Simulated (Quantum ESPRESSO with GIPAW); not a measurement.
# Strain and the 15N shielding in BN

GIPAW runs (PBEsol, plane-wave PAW from pslibrary 1.0.0 recipes, cutoffs 55 and 340 Ry, one 9×9×9 mesh for all shielding runs; Quantum ESPRESSO with GIPAW, a patched development version; no spin-orbit coupling, no macroscopic shape term) on BN, space group R3m before straining. The cell below is strained in the basal plane, with the c axis held, and the atoms were let relax in pw.x at each strain but kept their fractional coordinates.

```
N B
1.0
     1.25112    0.72234    3.37293
    -1.25112    0.72234    3.37293
     0.00000   -1.44467    3.37293
N B
1 1
Cartesian
  0.0000 0.0000 6.7517
  0.0000 0.0000 0.0033
```

The cell is a computed entry of the Materials Project; it need not be the form that is stable at ambient conditions.

The bonds are those of N (atom 1; bound to B3). One row is withheld.

| strain (%) | mean bond (Å) | σ_iso N (ppm) | σ_iso B (ppm) | span N (ppm) |
| --- | --- | --- | --- | --- |
| -2 | 1.4158 | 112.59 | 60.06 | 230.9 |
| -1.5 | 1.4230 | 110.91 | 59.73 | 229.5 |
| -1 | 1.4302 | 109.17 | 59.39 | 228.1 |
| 0 | 1.4447 | 105.55 | 58.68 | 225.3 |
| +0.5 | 1.4519 | 103.66 | 58.31 | 223.8 |
| +1 | 1.4591 | ? | ? | ? |
| +2 | 1.4736 | 97.66 | 57.14 | 219.6 |

**Task.** Fit σ_iso of N against strain, judge whether a straight line is enough, and predict the withheld row at +1 %.

1. With n = 6: Σx = -2.000, Σy = 639.54, Σx² = 11.5000, Σxy = -253.565.

2. Slope b = (nΣxy − ΣxΣy)/(nΣx² − (Σx)²) = -3.73 ppm per %, intercept a = (Σy − bΣx)/n = 105.35 ppm.

3. Residuals (run less line), in the order of the table: -0.21, -0.03, +0.09, +0.20, +0.18, -0.23 ppm. They bend in one sense; the largest is 1.6 % of the range of σ, so a line serves for most purposes and a parabola takes up the rest: σ = 105.55 − 3.732 x − 0.106 x², with residuals of 0.01 ppm or less.

4. At +1 % (inside the fitted range) the line gives 101.62 ppm and the parabola 101.71 ppm.

5. The run gives:

| strain (%) | mean bond (Å) | σ_iso N (ppm) | σ_iso B (ppm) | span N (ppm) |
| --- | --- | --- | --- | --- |
| +1 | 1.4591 | 101.72 | 57.93 | 222.4 |

Prediction less run: the line misses by -0.10 ppm, the parabola by -0.01 ppm. By the parabola, a strain of +1 % changes σ of N by -3.84 ppm and one of −1 % by +3.63 ppm; the mean slope is -3.73 ppm per %, or 2.6 ppm for 0.01 Å of mean bond length. The shift moves the opposite way, scaled by the slope of a reference line. Over the table σ of B goes from 60.06 to 57.14 ppm. Zero strain is the database's lattice with relaxed atoms, not this functional's rest cell, and neither cutoff nor mesh was tested for the slopes. The omitted shape term, common to all sites, changes with strain too. This build of gipaw.x prints that it is not audited and that its numbers are no references by themselves.

Measured cost of this study's runs, whether or not they are used above (PBEsol, BN, 2 atoms, k-mesh 9×9×9, cutoff 55 Ry), all on 4 MPI ranks of Arm Neoverse V2, shared host:

| program | run | runs | wall time |
| --- | --- | --- | --- |
| Quantum ESPRESSO's pw.x | SCF | 7 | 5.5 to 6.3 s each |
| Quantum ESPRESSO's gipaw.x | NMR shieldings | 7 | 47 to 48 s each |

Each time is that of one step. Some steps read the files of earlier runs, which need not all be listed here.

[Banner, clock, file and message-heading lines were taken out of the pw.x and gipaw.x logs.]

[Logs are printed without paths, hosts, clocks, repeated set-up lines and the standing remarks that a program may print on its own settings, such as how far it seeks lower states.]

[Hosts, paths, dates, database ids (printed as entryN), source tags and the programs' standing remarks are cut or masked in the printed files.]

[This study's Quantum ESPRESSO runs used a patched development version (8.0dev).]
